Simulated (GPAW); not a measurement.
**Near-edge structure at the Ag L₃ edge of AgCl (Pm-3m)**

Aim: the near-edge shape at the Ag L₃ edge of AgCl (Pm-3m), and what the core hole does to it.

Main program and level: GPAW 26.7.0; X-ray absorption from dipole matrix elements to empty bands, plane-wave PAW LDA.

**1. Set-up**

The structure is cubic, space group Pm-3m (No. 221). Conventional cell: a = 3.434 Å, b = 3.434 Å, c = 3.434 Å, α = 90.00°, β = 90.00°, γ = 90.00°. Nearest to Ag lie 8 Cl at 2.97 Å. Cl has 8 Ag at 2.97 Å nearest. Farther neighbours and most contacts between anions are not listed.

Structure file:

```
Ag Cl
1.0
     3.43397    0.00000    0.00000
     0.00000    3.43397    0.00000
     0.00000    0.00000    3.43397
Ag Cl
1 1
Direct
  0.00000 0.00000 0.00000
  0.50000 0.50000 0.50000
```

**2. Ground state of the crystal**

The ground state comes first: it tells whether the system has a gap, which decides how the excited electron is treated.

scf.py reads:

```python
import numpy as np
from ase import Atoms
from ase.parallel import parprint, paropen
from gpaw import GPAW, PW, FermiDirac, Mixer, MixerDif, setup_paths
from gpaw.test import gen
setup_paths.insert(0, '.')
gen('Ag', name='nch2p', xcname='LDA', corehole=(2, 1, 0), write_xml=True)
from gpaw.mpi import world
world.barrier()

atoms = Atoms('AgCl',
    cell=[[3.433973, 0, 0],
     [0, 3.433973, 0],
     [0, 0, 3.433973]],
    scaled_positions=[[0, 0, 0],
     [0.5, 0.5, 0.5]],
    pbc=True)
atoms.calc = calc = GPAW(legacy_gpaw=True, mode=PW(430), xc='LDA', setups={0: 'nch2p'},
    kpts={'size': (7, 7, 7), 'gamma': True}, occupations=FermiDirac(0.05),
    charge=0, mixer=Mixer(0.1, 5, 50), maxiter=150,
    convergence={'density': 0.0001}, txt='scf.txt')
energy = atoms.get_potential_energy() + calc.get_reference_energy()
ef = calc.get_fermi_level()
out = dict(energy=energy, fermi=ef, forces=atoms.get_forces().tolist())
parprint(f'all-electron energy {energy:.4f} eV, Fermi level {ef:.4f} eV')
ev = np.array([[calc.get_eigenvalues(k, s) for k in range(len(calc.get_ibz_k_points()))] for s in range(calc.get_number_of_spins())])
out['homo'], out['lumo'], out['counts'] = ev[ev < ef].max(), ev[ev > ef].min(), sorted(set((ev < ef).sum((0, 2)).tolist()))
out['filled'] = (ev[:, 0] < ef).sum(1).tolist()
import json
with paropen('out.json', 'w') as f:
    json.dump(out, f)
```

The run is started by

```sh
$ OMP_NUM_THREADS=1 mpirun -n 4 gpaw python scf.py
```

Numbers of over 12 decimals in the logs are rounded to 6 here.

The log of the run:

```text
Input parameters:
  convergence: {density: 0.0001}
  kpts: {gamma: True,
         size: (7, 7, 7)}
  maxiter: 150
  mixer: {backend: pulay,
          beta: 0.1,
          method: separate,
          nmaxold: 5,
          weight: 50}
  mode: {ecut: 430.0,
         name: pw}
  occupations: {fixmagmom: False,
                name: fermi-dirac,
                width: 0.05}
  setups: {0: nch2p}

Initialize ...

[... PAW data sets ...]

Reference energy: -156983.661887  # eV

Spin-paired calculation

[... convergence settings ...]
Symmetries present (total): 48
  [... symmetry matrices ...]

343 k-points: 7 x 7 x 7 Monkhorst-Pack grid
20 k-points in the irreducible part of the Brillouin zone
       k-points in crystal coordinates                weights
   0:     0.00000000    0.00000000    0.00000000          1/343
   1:     0.14285714    0.00000000    0.00000000          6/343
   2:     0.14285714    0.14285714    0.00000000         12/343
   3:     0.14285714    0.14285714    0.14285714          8/343
   4:     0.28571429    0.00000000    0.00000000          6/343
   5:     0.28571429    0.14285714    0.00000000         24/343
   6:     0.28571429    0.14285714    0.14285714         24/343
   7:     0.28571429    0.28571429    0.00000000         12/343
   8:     0.28571429    0.28571429    0.14285714         24/343
   9:     0.28571429    0.28571429    0.28571429          8/343
          ...
  19:     0.42857143    0.42857143    0.42857143          8/343

Wave functions: Plane wave expansion
  Cutoff energy: 430.000 eV
  Number of coefficients (min, max): 799, 830
  Pulay-stress correction: 0.000000 eV/Ang^3 (de/decut=0.000000)
  Using FFTW library
  Wavefunction extrapolation:
    Improved wavefunction reuse through dual PAW basis

Occupation numbers: Fermi-Dirac:
  width: 0.0500  # eV

Eigensolver
   Davidson(niter=2)

Densities:
  Coarse grid: 18*18*18 grid
  Fine grid: 36*36*36 grid
  Total Charge: 0.000000

Density mixing:
  Method: separate
  Backend: pulay
  Linear mixing parameter: 0.1
  old densities: 5
  Width of damping distribution: 1.1
  Damping of long wavelength oscillations: 50

[... Hamiltonian set-up ...]
Number of atoms: 2
Number of atomic orbitals: 16
Number of bands in calculation: 16
Number of valence electrons: 24
Bands to converge: occupied

... initialized

Initializing position-dependent things.

Density initialized from atomic densities
Creating initial wave functions:
  16 bands from LCAO basis set

Positions:
   0 Ag     0.000000    0.000000    0.000000    ( 0.0000,  0.0000,  0.0000)
   1 Cl     1.716986    1.716986    1.716986    ( 0.0000,  0.0000,  0.0000)

Unit cell:
           periodic     x           y           z      points  spacing
  1. axis:    yes    3.433973    0.000000    0.000000    18     0.1908
  2. axis:    yes    0.000000    3.433973    0.000000    18     0.1908
  3. axis:    yes    0.000000    0.000000    3.433973    18     0.1908

  Lengths:   3.433973   3.433973   3.433973
  Angles:   90.000000  90.000000  90.000000

Effective grid spacing dv^(1/3) = 0.1908

iter:   1    -6.717826
iter:   2    -6.617195   -1.98  -1.54
iter:   3    -6.490203   -2.12  -1.61
iter:   4    -6.504651   -3.18  -1.83
iter:   5    -6.476249   -3.26  -1.90
iter:   6    -6.475205   -4.36  -2.72
iter:   7    -6.472533c  -3.61  -2.78
iter:   8    -6.472412c  -4.29  -3.08
iter:   9    -6.472425c  -5.70  -3.39
iter:  10    -6.472400c  -5.76  -3.31
iter:  11    -6.472397c  -7.06  -4.21c
iter:  12    -6.472397c  -8.42c -4.92c

Converged after 12 iterations.

Dipole moment: (-0.000000, -0.000000, -0.000000) |e|*Ang

Energy contributions relative to reference atoms: (reference = -156983.661887)

Kinetic:         +2.667581
Potential:       -3.162246
External:        +0.000000
XC:              -6.009674
Entropy (-ST):   -0.000451
Local:           +0.032168
SIC:             +0.000000
--------------------------
Free energy:     -6.472623
Extrapolated:    -6.472397

Showing only first 2 kpts
 Kpt  Band  Eigenvalues  Occupancy
  0    10      2.30194    2.00000
  0    11      2.30194    2.00000
  0    12      4.09854    0.32495
  0    13     13.01009    0.00000

  1    10      2.79881    2.00000
  1    11      2.79881    2.00000
  1    12      5.04819    0.00000
  1    13     12.98190    0.00000

Fermi level: 4.01654

Gap: 0.324 eV
Transition (v -> c):
  (s=0, k=10, n=11, [0.43, 0.00, 0.00]) -> (s=0, k=0, n=12, [0.00, 0.00, 0.00])
Direct/indirect transitions are different
Direct gap: 1.797 eV
Transition at: (s=0, k=0, n=11, [0.00, 0.00, 0.00])

Forces in eV/Ang:
  0 Ag    0.00000    0.00000    0.00000
  1 Cl   -0.00000   -0.00000    0.00000
Scalar-relativistic atomic LDA calculation for Ag (Silver, Z=47)
Core hole in 2p state (2p occupation: 6.0)
750 radial gridpoints.
|------------------------------------------------|
|------------------------------------------------|
[... the atom generator's iteration count ...]

Energy contributions:
-------------------------
Kinetic:    +5510.000836
XC:          -144.101411
Potential: -10674.873107
-------------------------
Total:      -5308.973682

state      eigenvalue         ekin         rmax
-----------------------------------------------
1s^2.0 :  -928.776947  1179.357643        0.020
2s^2.0 :  -136.824728   242.894140        0.114
2p^6.0 :  -122.903624   232.029195        0.091
3s^2.0 :   -25.066491    67.390895        0.333
3p^6.0 :   -20.478896    62.614659        0.326
3d^10.0:   -13.189680    56.492786        0.273
4s^2.0 :    -3.490816    17.123243        0.822
4p^6.0 :    -2.156374    14.169811        0.875
4d^10.0:    -0.281652     7.720670        1.037
5s^1.0 :    -0.173029     1.452445        2.486
5p^0.0 :    -0.031010     0.511555        3.670
-----------------------------------------------
(units: Bohr and Hartree)

Generating PAW setup
Kinetic energy of the core from tauc = 5480.834994470543
Cutoffs:
rc(s)=2.430
rc(p)=2.510
rc(d)=2.230
rc(vbar)=2.460
rc(comp)=2.370
rc(nct)=2.510

Kinetic energy of the core states: 5346.322821
Charge: 0.0
Core electrons: 30.0
Valence electrons: 17.0
Pseudo-core charge: 0.069447
Shape function alpha=1.780
Pseudo-electron charge 6.189384
state    eigenvalue         norm
--------------------------------
5s(1) :    -0.173029     1.052842
*s    :     0.826971
4p(6) :    -2.156374     0.098157
5p(0) :    -0.031010     1.000632
4d(10):    -0.281652     0.447815
*d    :     0.718348
--------------------------------

Diagonalizing with gridspacing h=0.050

state   all-electron     PAW
-------------------------------
5s:      -0.173029    -0.173164
4p:      -2.156374    -2.156890
4d:      -0.281652    -0.282465
*f:                    0.070818
-------------------------------
all-electron energy -156990.1343 eV, Fermi level 4.0165 eV
```

Run time: 7.4 s. Hardware: 4 MPI ranks of Arm Neoverse V1, shared host; peak memory 0.16 GiB.

The mesh shows a gap of only 0.32 eV, so the system is treated as a metal and the core electron is put at the Fermi level (neutral cell).

**3. Spectrum without a core hole, Ag atom 1**

Without a hole the spectrum is the empty density of states of the right symmetry on the absorber, weighted by matrix elements. It needs only the small cell and serves as the baseline. The data set with a hole of occupation 0 only carries the core orbital.

The absorber has 8 Cl at 2.97 Å (cubic, site symmetry m-3m).

xas.py reads:

```python
import numpy as np
from ase import Atoms
from ase.parallel import parprint, paropen
from gpaw import GPAW, PW, FermiDirac, Mixer, MixerDif, setup_paths
from gpaw.test import gen
setup_paths.insert(0, '.')
gen('Ag', name='nch2p', xcname='LDA', corehole=(2, 1, 0), write_xml=True)
from gpaw.mpi import world
world.barrier()

atoms = Atoms('AgCl',
    cell=[[3.433973, 0, 0],
     [0, 3.433973, 0],
     [0, 0, 3.433973]],
    scaled_positions=[[0, 0, 0],
     [0.5, 0.5, 0.5]],
    pbc=True)
atoms.calc = calc = GPAW(legacy_gpaw=True, mode=PW(430), xc='LDA', setups={0: 'nch2p'},
    kpts={'size': (10, 10, 10), 'gamma': True}, occupations=FermiDirac(0.1),
    charge=0, mixer=Mixer(0.1, 5, 50), maxiter=150,
    convergence={'density': 0.0001}, txt='scf.txt')
energy = atoms.get_potential_energy() + calc.get_reference_energy()
ef = calc.get_fermi_level()
out = dict(energy=energy, fermi=ef, forces=atoms.get_forces().tolist())
parprint(f'all-electron energy {energy:.4f} eV, Fermi level {ef:.4f} eV')
ev = np.array([[calc.get_eigenvalues(k, s) for k in range(len(calc.get_ibz_k_points()))] for s in range(calc.get_number_of_spins())])
out['homo'], out['lumo'], out['counts'] = ev[ev < ef].max(), ev[ev > ef].min(), sorted(set((ev < ef).sum((0, 2)).tolist()))
out['filled'] = (ev[:, 0] < ef).sum(1).tolist()

from ase.units import Ha
from gpaw.xas import dipole_matrix_elements
nb = int(calc.get_number_of_electrons() / 2) + 27
top = nb
nscf = calc.fixed_density(kpts={'size': (8, 8, 8), 'gamma': True},
    convergence={'eigenstates': 1.0}, txt='nscf.txt')
nscf.diagonalize_full_hamiltonian(nbands=nb)
cell = atoms.cell.array
ops = [cell.T @ U.T @ np.linalg.inv(cell.T) for U in nscf.wfs.kd.symmetry.op_scc]
E = np.arange(-25, 34, 0.1)
fwhm = np.interp(E, [4, 25], [2.4, 3.5])
Y, X, zero, highest = 0, 0, 1e9, 1e9
for spin in range(nscf.get_number_of_spins()):
    wfs = nscf.wfs
    A = dipole_matrix_elements(wfs.setups[0])
    eps = np.zeros((wfs.kd.nibzkpts, nb))
    d = np.zeros((3, A.shape[1], wfs.kd.nibzkpts, nb), complex)
    for kpt in wfs.kpt_u:
        if kpt.s == spin and 0 in kpt.P_ani:
            eps[kpt.k] = kpt.eps_n * Ha
            d[:, :, kpt.k] = (kpt.weight * wfs.nspins / 2) ** 0.5 * np.inner(A, kpt.P_ani[0])
    world.sum(eps)
    world.sum(d)
    T = np.einsum('amkn,bmkn->abkn', d, d.conj()).real
    T = sum(np.einsum('ai,ijkn,bj->abkn', R, T, R) for R in ops) / len(ops)
    empty = eps > ef
    zero, highest = min(zero, eps[empty].min()), min(highest, eps[:, top - 1].min())
    lines = [(eps, T, empty)] if spin == 0 else lines + [(eps, T, empty)]
for eps, T, empty in lines:
    f = np.einsum('aakn->akn', T).reshape(3, -1)
    x = eps.ravel() - zero
    w = np.interp(x, E, fwhm) / 2.35482
    g = np.exp(-0.5 * ((E[:, None] - x) / w) ** 2) / (w * (2 * np.pi) ** 0.5)
    Y = Y + (f * empty.ravel()) @ g.T
    X = X + (f * ~empty.ravel()) @ g.T
out.update(E=E.round(2).tolist(), xas=Y.tolist(), xes=X.tolist(), zero=zero, valid=highest - zero, nk=len(eps), nb=nb)
for i in range(0, len(E), 10):
    parprint(f'{E[i]:7.2f}', *(f'{v:10.3e}' for v in Y[:, i]))
import json
with paropen('out.json', 'w') as f:
    json.dump(out, f)
```

The run is started by

```sh
$ OMP_NUM_THREADS=1 mpirun -n 4 gpaw python xas.py
```

The log of the run:

```text
Input parameters:
  convergence: {density: 0.0001}
  kpts: {gamma: True,
         size: (10, 10, 10)}
  maxiter: 150
  mixer: {backend: pulay,
          beta: 0.1,
          method: separate,
          nmaxold: 5,
          weight: 50}
  mode: {ecut: 430.0,
         name: pw}
  occupations: {fixmagmom: False,
                name: fermi-dirac,
                width: 0.1}
  setups: {0: nch2p}

Initialize ...

[...]
*d    :     0.718348
--------------------------------

Diagonalizing with gridspacing h=0.050

state   all-electron     PAW
-------------------------------
5s:      -0.173029    -0.173164
4p:      -2.156374    -2.156890
4d:      -0.281652    -0.282465
*f:                    0.070818
-------------------------------
all-electron energy -156990.1350 eV, Fermi level 4.2628 eV
[...]
32.00  4.534e-06  4.534e-06  4.534e-06
  33.00  4.774e-06  4.774e-06  4.774e-06
[key lines of the parts left out:]
Converged after 12 iterations.
Dipole moment: (-0.000000, -0.000000, -0.000000) |e|*Ang
Free energy:     -6.473900
Fermi level: 4.26276
```

It took 25 s on 4 MPI ranks; peak memory 0.25 GiB; 1.7 min of CPU time.

The Ag L₃ spectrum, Ag atom 1, no core hole (energy from the lowest empty level; intensity scaled to a mean of 1 over the first 20 eV):

```
E (eV)  intensity
  -2.0       0.00
  -1.5       0.00
  -1.0       0.01
  -0.5       0.03
   0.0       0.08
   0.5       0.16
   1.0       0.30
   1.5       0.46
   2.0       0.60
   2.5       0.63
   3.0       0.57
   3.5       0.46
   4.0       0.37
   4.5       0.36
   5.0       0.43
   5.5       0.54
   6.0       0.66
   6.5       0.76
   7.0       0.84
   7.5       0.89
   8.0       0.90
   8.5       0.87
   9.0       0.83
   9.5       0.79
  10.0       0.77
  10.5       0.77
  11.0       0.82
  11.5       0.91
  12.0       1.04
  12.5       1.17
  13.0       1.29
  13.5       1.40
  14.0       1.49
  14.5       1.58
  15.0       1.68
  15.5       1.76
  16.0       1.82
  16.5       1.82
  17.0       1.77
  17.5       1.69
  18.0       1.59
  18.5       1.50
  19.0       1.44
  19.5       1.41
  20.0       1.42
  20.5       1.47
  21.0       1.53
  21.5       1.61
  22.0       1.67
  22.5       1.70
  23.0       1.70
  23.5       1.68
  24.0       1.65
  24.5       1.61
  25.0       1.58
  25.5       1.55
  26.0       1.52
  26.5       1.49
  27.0       1.46
  27.5       1.42
  28.0       1.39
  28.5       1.35
  29.0       1.33
  29.5       1.32
  30.0       1.32
  30.5       1.35
  31.0       1.40
  31.5       1.46
  32.0       1.52
```

Main maxima below 30 eV (height): 2.4 eV (0.64), 7.8 eV (0.90), 16.2 eV (1.82) and 22.8 eV (1.70). At an L edge the dipole rule selects empty d and s states; the absorber's d shell is nominally full, so the onset shows only d character mixed into the empty bands.

The same matrix elements for filled bands give the Ag L₃ emission of Ag atom 1 (ground-state approximation; energy from the lowest empty level, largest value 1):

```
E (eV)  emission
-24.00      0.00
-23.25      0.00
-22.50      0.00
-21.75      0.00
-21.00      0.00
-20.25      0.00
-19.50      0.00
-18.75      0.00
-18.00      0.00
-17.25      0.00
-16.50      0.00
-15.75      0.00
-15.00      0.00
-14.25      0.00
-13.50      0.00
-12.75      0.00
-12.00      0.00
-11.25      0.00
-10.50      0.00
 -9.75      0.00
 -9.00      0.00
 -8.25      0.00
 -7.50      0.01
 -6.75      0.03
 -6.00      0.09
 -5.25      0.23
 -4.50      0.51
 -3.75      0.85
 -3.00      1.00
 -2.25      0.83
 -1.50      0.50
 -0.75      0.23
  0.00      0.08
  0.75      0.02
  1.50      0.00
  2.25      0.00
  3.00      0.00
```

Emission maxima: -3.0 eV (1.00).

**4. Reference energy of the supercell**

The photon energy needs a difference of total energies, so the cell and mesh of the coming hole run are first run without a hole.

Edit scf.py of step 2 so:

```diff
@@ -10,11 +10,25 @@
 
-atoms = Atoms('AgCl',
-    cell=[[3.433973, 0, 0],
-     [0, 3.433973, 0],
-     [0, 0, 3.433973]],
+atoms = Atoms('Ag8Cl8',
+    cell=[[6.867946, 0, 0],
+     [0, 6.867946, 0],
+     [0, 0, 6.867946]],
     scaled_positions=[[0, 0, 0],
-     [0.5, 0.5, 0.5]],
+     [0, 0, 0.5],
+     [0, 0.5, 0],
+     [0.5, 0, 0],
+     [0, 0.5, 0.5],
+     [0.5, 0, 0.5],
+     [0.5, 0.5, 0],
+     [0.5, 0.5, 0.5],
+     [0.25, 0.25, 0.25],
+     [0.25, 0.25, 0.75],
+     [0.25, 0.75, 0.25],
+     [0.75, 0.25, 0.25],
+     [0.25, 0.75, 0.75],
+     [0.75, 0.25, 0.75],
+     [0.75, 0.75, 0.25],
+     [0.75, 0.75, 0.75]],
     pbc=True)
 atoms.calc = calc = GPAW(legacy_gpaw=True, mode=PW(430), xc='LDA', setups={0: 'nch2p'},
-    kpts={'size': (7, 7, 7), 'gamma': True}, occupations=FermiDirac(0.05),
+    kpts={'size': (4, 4, 4), 'gamma': True}, occupations=FermiDirac(0.1),
     charge=0, mixer=Mixer(0.1, 5, 50), maxiter=150,
```

The run is started by

```sh
$ OMP_NUM_THREADS=1 mpirun -n 4 gpaw python scf.py
```

The log of the run:

```text
Input parameters:
  convergence: {density: 0.0001}
  kpts: {gamma: True,
         size: (4, 4, 4)}
  maxiter: 150
  mixer: {backend: pulay,
          beta: 0.1,
          method: separate,
          nmaxold: 5,
          weight: 50}
  mode: {ecut: 430.0,
         name: pw}
  occupations: {fixmagmom: False,
                name: fermi-dirac,
                width: 0.1}
  setups: {0: nch2p}

Initialize ...

[...]
*s    :     0.826971
4p(6) :    -2.156374     0.098157
5p(0) :    -0.031010     1.000632
4d(10):    -0.281652     0.447815
*d    :     0.718348
--------------------------------

Diagonalizing with gridspacing h=0.050

state   all-electron     PAW
-------------------------------
5s:      -0.173029    -0.173164
4p:      -2.156374    -2.156890
4d:      -0.281652    -0.282465
*f:                    0.070818
-------------------------------
all-electron energy -1255921.0778 eV, Fermi level 4.2196 eV
[key lines of the parts left out:]
Converged after 12 iterations.
Dipole moment: (-0.000000, -0.000000, -0.000000) |e|*Ang
Free energy:    -51.791637
Fermi level: 4.21962
```

The job ended after 74 s (4 MPI ranks; peak memory 0.29 GiB).

Reference energy: -1255921.078 eV with the cores included.

(Continued in part 2 of 2.)

[Banner, clock and machine lines of the logs are left out without a mark of their own.]

[Logs are printed without paths, hosts, clocks, repeated set-up lines and the standing remarks that a program may print on its own settings, such as how far it seeks lower states.]

[Hosts, paths, dates, database ids (printed as entryN), source tags and the programs' standing remarks are cut or masked in the printed files.]

[Lists of maxima count a maximum above −3 eV only where it reaches 4 % of the highest in the window and stands out from its surroundings by 2 % of it (1.5 % where it reaches 55 %); shoulders and weaker maxima are passed over, and of the rest the first, up to two pre-edge ones and the few strongest are named.]
